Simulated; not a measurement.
# What KCaF3 (Pm-3m) distorts into, part 3 of 3

Aim: this structure of KCaF3 (Pm-3m) is to be tested for unstable modes, and one is followed downhill.

DFT PBEsol, scalar-relativistic, plane waves, PAW; PAW set soft_1.

So far. Step 5 (Energy along the mode, all amplitudes (two of the runs …): The lowest of the steps tried is the last one, at 0.6 Å, 17.4 meV/atom below the parent; the bottom of the well need not coincide with a step. Step 7 (The new phase in its own primitive cell): The largest force component left is 0.12 meV/Å and the pressure is 0.000 GPa, within the tolerances set. The cell now holds 16.53 Å³/atom. The relaxed cell has a, b, c = 6.177, 8.658, 6.181 Å (conventional setting).

### Step 8. Modes of the new phase, k-mesh 6×6×6

A relaxed structure may still be a saddle point, so its zone-centre modes are computed. The response to a homogeneous field gives the Born charges and the dielectric tensor.

Input file input.yaml:

```yaml
crystal:
  lattice:
    - [-3.0883549933, 4.328978411, 3.0903675339]
    - [3.0883549933, -4.328978411, 3.0903675339]
    - [3.0883549933, 4.328978411, -3.0903675339]
  atoms:
    - { symbol: K, position: [0.7339236622, 0.4839236622, 0.25] }
    - { symbol: K, position: [0.2660763378, 0.5160763378, 0.75] }
    - { symbol: Ca, position: [0.0, 0.0, 0.0] }
    - { symbol: Ca, position: [0.5, 0.0, 0.5] }
    - { symbol: F, position: [0.6984783177, 0.5, 0.6984783177] }
    - { symbol: F, position: [0.3015216823, 0.5, 0.3015216823] }
    - { symbol: F, position: [0.842147365, 0.092147365, 0.75] }
    - { symbol: F, position: [0.157852635, 0.907852635, 0.25] }
    - { symbol: F, position: [0.3015216823, 0.0, 0.8015216823] }
    - { symbol: F, position: [0.6984783177, 0.0, 0.1984783177] }
kpoints:
  mp_grid: { grid: [6, 6, 6] }
hamiltonian:
  xc: pbesol
  pseudopotentials: { kind: paw, paw: { folder: soft_1 }, xc_functional: pbe }
scf:
  occupations: { method: fixed }
output:
  eigenvalues: true
phonons:
  method: dfpt
  dielectric: true
  rigid_motions: translations
```

Launch:

```
$ dft run input.yaml --threads 4 --pin off --max-ram 10240MiB --backend cpu --events-out ev --progress --plain --runs-dir out
```

Numbers of over 12 decimals in the logs are rounded to 6 here.

What it wrote:

```text
[...]
Crystal: 10 atoms, lattice volume = 165.266 Å³
Basis set: ecut = 420 eV, 3239 PW (Γ), exchange–correlation on 96×96×96 points (8 copies of the dense FFT grid, shifted against one another)
Bands: 50, of which v1, the nominal top of the filled ones, is band 40 counted from 1 (39 counted from 0)
Symmetry: 8 space group operations
k-points: 112 of 216 (irreducible under 1 space group operation, time reversal used)
[...]
SCF iter   1: F=—  HF=-11453.310923 eV  |F-HF|=—  |Δ(HF+E_count)|=         —  Δρ=1.84e-1  dr2=5.09e1  ethr=3.10e-3  ⟨swp⟩=8.3  Hψ=26132  notcnv=0  defer=711
[...]
SCF iter  13: F=-11440.011832 eV  HF=-11440.011832 eV  |F-HF|=1.82e-12  |Δ(HF+E_count)|=  3.82e-11  Δρ=1.01e-7  dr2=1.76e-11  ethr=1.00e-12  ⟨swp⟩=5.6  Hψ=23353  notcnv=0
SCF 1 converged in 13 iterations: F = -11440.011832 eV  dr2 = 1.76e-11
[...]
NSCF: frozen V_eff on 5 k-points
DFPT response loops at Γ: preconditioner auto → none (the input reference at scf.mixing.eps_inf says where Resta's filter doesn't serve); β = 0.50; Broyden in place of MSR1
SCF converged after 13 iterations
Free energy (F): -11440.011832 eV
[...]
Internal energy: -11440.011832 eV  (E = F + TS)
E sigma→0 (E₀):  -11440.011832 eV
Fermi energy:    1.515732 eV
[...]
--- Band table (eV; the first three rows and the last of 112) ---
  k-point 0: bands = [... 36 lower, 1.4360, 1.4537, 1.4609, 1.4782, 8.1851, 10.5387, 10.6671, 10.8179, ... 6 higher]
  k-point 1: bands = [... 36 lower, 1.4031, 1.4345, 1.4407, 1.4556, 8.4748, 10.6247, 10.6939, 10.8658, ... 6 higher]
  k-point 2: bands = [... 36 lower, 1.3304, 1.3898, 1.4071, 1.4496, 9.2336, 10.7552, 10.8155, 10.9838, ... 6 higher]
  k-point 111: bands = [... 36 lower, 1.1657, 1.3073, 1.3443, 1.5157, 10.5289, 10.6726, 10.7268, 10.8876, ... 6 higher]
--- Phonons (Γ-DFPT): 12 representative perturbations + reference, on 112 of 216 k-points (Σ response iterations 45) ---
  k mesh reduced under 1 symmetry operation, with k and −k counted as one. Each operation leaves every solved perturbation unchanged. A smaller set is not considered because the run solves the response to a homogeneous field
  ASR residual: 7.098e-5 → 0.000e0 eV/Å²; symmetrization residual: 1.215e-5 eV/Å²
  ASR residual per site (eV/Å²): 5.98e-5 5.98e-5 4.51e-5 4.51e-5 7.10e-5 7.10e-5 5.99e-5 5.99e-5 7.10e-5 7.10e-5
  Γ frequencies (cm⁻¹): 0.00 0.00 0.00 34.82 36.24 66.06 111.14 111.20 114.09 122.16 125.68 126.89 139.39 158.10 169.41 182.84 183.22 201.60 203.26 205.94 226.98 285.43 286.03 295.42 335.08 344.89 362.61 376.37 384.29 443.50
  ε∞ (high-frequency dielectric tensor):
        2.102709     0.000000    -0.000000
        0.000000     2.105533     0.000000
       -0.000000    -0.000000     2.121461
  ε⁰ (static dielectric tensor: ions relaxed, cell fixed):
       30.204175     0.000000    -0.000000
        0.000000     8.266427     0.000000
       -0.000000     0.000000     6.685689
  ε⁰ − ε∞ (ionic part):
       28.101466     0.000000    -0.000000
        0.000000     6.160894     0.000000
       -0.000000     0.000000     4.564228
  softest optical mode at Γ: 34.82 cm⁻¹; the repairs (sum rule, projections) moved no ω² at Γ by more than (2.52 cm⁻¹)²
  Born effective charges Z* (e; rows j = field, columns β = displacement):
    site 0:
         1.16717    0.00000   -0.00000
         0.00000    1.12851   -0.00000
        -0.00000    0.00000    1.21483
    site 1:
         1.16717    0.00000   -0.00000
         0.00000    1.12851    0.00000
        -0.00000    0.00000    1.21483
    site 2:
         2.29826   -0.00000   -0.00000
         0.00000    2.35710   -0.00185
        -0.00000    0.10269    2.34944
    site 3:
         2.29826    0.00000   -0.00000
        -0.00000    2.35710    0.00185
        -0.00000   -0.10269    2.34944
    site 4:
        -1.28589   -0.00000   -0.33970
        -0.00000   -0.94180   -0.00000
        -0.33552   -0.00000   -1.27572
    site 5:
        -1.28589    0.00000   -0.33970
         0.00000   -0.94180   -0.00000
        -0.33552   -0.00000   -1.27572
    site 6:
        -0.89365   -0.00000    0.00000
         0.00000   -1.60200    0.00000
         0.00000   -0.00000   -1.01282
    site 7:
        -0.89365   -0.00000    0.00000
         0.00000   -1.60200    0.00000
         0.00000   -0.00000   -1.01282
    site 8:
        -1.28589    0.00000    0.33970
         0.00000   -0.94180    0.00000
         0.33552    0.00000   -1.27572
    site 9:
        -1.28589   -0.00000    0.33970
        -0.00000   -0.94180    0.00000
         0.33552    0.00000   -1.27572
  Z* charge neutrality: 2.099e-5 e pre-enforcement
  k-mesh period / interband length: 36.9 Å / 0.87 Å = 42.53 at k = (0.0000, 0.0000, 0.0000), direct gap 6.707 eV — 14 or more, which is no proof of convergence
  optical modes at Γ without the LO–TO term, one row a degenerate level:
      ω (cm⁻¹)  modes    IR ((D/Å)²/amu)
         34.82      1             0.0000
[...]
optical modes at Γ + LO–TO along q̂ = [1.0000, 0.0000, 0.0000]:
      ω (cm⁻¹)  modes    IR ((D/Å)²/amu)
[...]
optical modes at Γ + LO–TO along q̂ = [0.0000, 1.0000, 0.0000]:
      ω (cm⁻¹)  modes    IR ((D/Å)²/amu)
[...]
optical modes at Γ + LO–TO along q̂ = [0.0000, 0.0000, 1.0000]:
      ω (cm⁻¹)  modes    IR ((D/Å)²/amu)
[...]
205.94      1             0.0000
        226.98      1             0.0000
        243.11      1             1.3939
        286.03      1             0.0000
        295.42      1             0.7668
        296.14      1             0.7517
        335.08      1             0.0000
        344.89      1             0.0000
        362.61      1            10.4978
        376.37      1            10.9229
        443.50      1             0.0000
        483.28      1            16.6934
```

Run time: 11 min. Hardware: 4 threads of Arm Neoverse V1, shared host; peak memory 3.6 GiB; 42 min of CPU time.

This step gave:

| Quantity | Value |
| --- | --- |
| sum-rule residual before enforcement | 7.10e-5 eV/Å² |
| miss of the charge sum rule | 2.10e-5 e |
| point group | mmm |
| highest optical mode at the zone centre (no LO-TO term) | 443.5 cm⁻¹ |
| lowest optical zone-centre mode | 34.82 cm⁻¹ |
| mean high-frequency dielectric constant | 2.110 |
| largest Born charge (third of the trace) | 2.335 e |
| mean static dielectric constant | 15.05 |
| top of the zone-centre spectrum with the field | 483.3 cm⁻¹ |

Without the LO-TO term. Patterns of degenerate modes are one choice out of their space. The modes at Γ (shares of kinetic energy by element, %):

```csv
mode,frequency (cm⁻¹),symmetry,K %,Ca %,F %
1,0.0,acoustic,29,29,42
2,0.0,acoustic,29,29,42
3,0.0,acoustic,29,29,42
4,34.8,B2g,30,0,70
5,36.2,B3u,33,1,66
6,66.1,B1g,0,0,100
7,111.1,B2g,64,0,36
8,111.2,B3g,98,0,2
9,114.1,B2u,68,5,27
10,122.2,B3u,32,2,67
11,125.7,Ag,68,0,32
12,126.9,Au,0,2,98
13,139.4,B1u,58,5,37
14,158.1,Ag,32,0,68
15,169.4,B1u,14,8,78
16,182.8,B3u,7,41,52
17,183.2,B2u,2,44,54
18,201.6,B1u,0,39,60
19,203.3,B3g,2,0,98
20,205.9,B2g,5,0,95
21,227.0,Ag,0,0,100
22,285.4,B1u,0,91,9
23,286.0,Au,0,98,2
24,295.4,B2u,0,95,5
25,335.1,B3g,0,0,100
26,344.9,B1g,0,0,100
27,362.6,B2u,0,27,73
28,376.4,B3u,0,27,73
29,384.3,B1u,0,26,74
30,443.5,B3g,0,0,100
```

Displacements in mode 4 (34.8 cm⁻¹), the largest set to 1:
```
K1   0.53  0.00  0.00
K2  -0.53  0.00  0.00
Ca3  0.00  0.00  0.00
Ca4  0.00  0.00  0.00
F5   0.00  0.40  0.00
F6   0.00 -0.40  0.00
F7  -1.00  0.00  0.00
F8   1.00  0.00  0.00
F9   0.00  0.40  0.00
F10  0.00 -0.40  0.00
```

Displacements in mode 18 (201.6 cm⁻¹), the largest set to 1:
```
K1   0.00  0.00  0.04
K2   0.00  0.00  0.04
Ca3  0.00 -0.38 -0.59
Ca4  0.00  0.38 -0.59
F5  -0.53  0.00  0.09
F6  -0.53  0.00  0.09
F7   0.00  0.00  1.00
F8   0.00  0.00  1.00
F9   0.53  0.00  0.09
F10  0.53  0.00  0.09
```

Optical modes at the zone centre, without and with the macroscopic field of the longitudinal modes; each column is sorted by frequency, so a row need not hold one and the same mode. Modes with and without the field, by row:

```csv
rank among optical modes,no field (cm⁻¹),"q along (1, 0, 0) (cm⁻¹)","q along (0, 1, 0) (cm⁻¹)","q along (0, 0, 1) (cm⁻¹)"
1,34.8,34.8,34.8,34.8
2,36.2,66.1,36.2,36.2
3,66.1,75.3,66.1,66.1
4,111.1,111.1,111.1,111.1
5,111.2,111.2,111.2,111.2
6,114.1,114.1,122.2,114.1
7,122.2,125.7,125.7,122.2
8,125.7,126.9,126.9,125.7
9,126.9,139.4,139.4,126.9
10,139.4,144.4,141.8,156.7
11,158.1,158.1,158.1,158.1
12,169.4,169.4,169.4,170.1
13,182.8,183.2,182.8,182.8
14,183.2,201.6,201.6,183.2
15,201.6,203.3,203.3,203.3
16,203.3,205.9,205.9,205.9
17,205.9,222.8,223.4,227
18,227,227,227,243.1
19,285.4,285.4,285.4,286
20,286,286,286,295.4
21,295.4,295.4,299.6,296.1
22,335.1,335.1,335.1,335.1
23,344.9,344.9,344.9,344.9
24,362.6,362.6,376.4,362.6
25,376.4,384.3,384.3,376.4
26,384.3,443.5,443.5,443.5
27,443.5,476.4,467.5,483.3
```

Born charge (rows field, columns displacement) (e), principal values of the symmetric part by kind of site:

```csv
atom,atoms with these values,low,middle,high,mean
K1,2,1.13,1.17,1.21,1.17
Ca3,2,2.30,2.30,2.40,2.33
F5,4,-1.62,-0.94,-0.94,-1.17
F7,2,-1.60,-1.01,-0.89,-1.17
```

In full for F7:

```
-0.89  0.00  0.00
 0.00 -1.60  0.00
 0.00  0.00 -1.01
```

High-frequency dielectric tensor:

```
2.10 0.00 0.00
0.00 2.11 0.00
0.00 0.00 2.12
```

Static dielectric tensor (ions relaxed, fixed cell):

```
30.20  0.00  0.00
 0.00  8.27  0.00
 0.00  0.00  6.69
```

Transverse modes. Infrared lines, with heights relative to the strongest:

```csv
position (cm⁻¹),lines merged,relative intensity
35,1,0.0
36,1,23
66,1,0.0
111,2,0.0
114,1,34
122,1,19
126,1,0.0
127,1,0.0
139,1,27
158,1,0.0
169,1,0.7
183,2,57
202,1,43
203,1,0.0
206,1,0.0
227,1,0.0
285,1,11
286,1,0.0
295,1,7.0
335,1,0.0
345,1,0.0
363,1,96
376,1,100
384,1,93
444,1,0.0
```

Before it was imposed, the acoustic sum rule was missed by 7.1e-5 eV/Å² and the charge sum rule by 2.1e-5 e. Small misses are needed for a sound result but don't prove that mesh and cutoff are converged. The lowest optical mode is real, 34.8 cm⁻¹.

### Step 9. Summary of results

```json
{
  "unstable mode of the parent": "q = (-0.5, -0.5, -0.5), 97i cm⁻¹",
  "depth at the lowest point sampled": "17.4 meV/atom",
  "largest atomic shift at that point": "0.6 Å",
  "space group reached (within 0.01 Å)": "Imma",
  "energy gained over the parent (first relaxation, on the mesh of the frozen mode)": "24.6 meV/atom",
  "volume per atom, phase reached": "16.5 Å³",
  "gap on the k-mesh, phase reached": "6.67 eV",
  "lowest optical zone-centre mode, phase reached": "34.8 cm⁻¹",
  "highest optical mode at the zone centre (no LO-TO term), phase reached": "444 cm⁻¹"
}
```

In words: Along this mode the structure falls into Imma, 24.6 meV/atom below the parent. At the parent's cell the well is 17.39 meV/atom deep on the steps tried, with its lowest point at a shift of 0.6 Å. That is the last step tried, so the steps alone don't bracket the bottom of the well. Relaxing atoms and cell changes the gain by +7.22 meV/atom against the lowest step (energies at zero smearing). The new phase has no imaginary mode at the zone centre of its cell; other wavevectors were not checked. Of the 4 patterns followed to their end from this parent, this one reaches the lowest energy. Each path keeps the symmetry of its pattern, so a lower phase may lie along a pattern not tried. The PAW files were made for PBE and serve the other functionals too.

[Logs are printed without paths, hosts, clocks, repeated set-up lines and the standing remarks that a program may print on its own settings, such as how far it seeks lower states.]

[Hosts, paths, dates, database ids (printed as entryN), source tags and the programs' standing remarks are cut or masked in the printed files.]
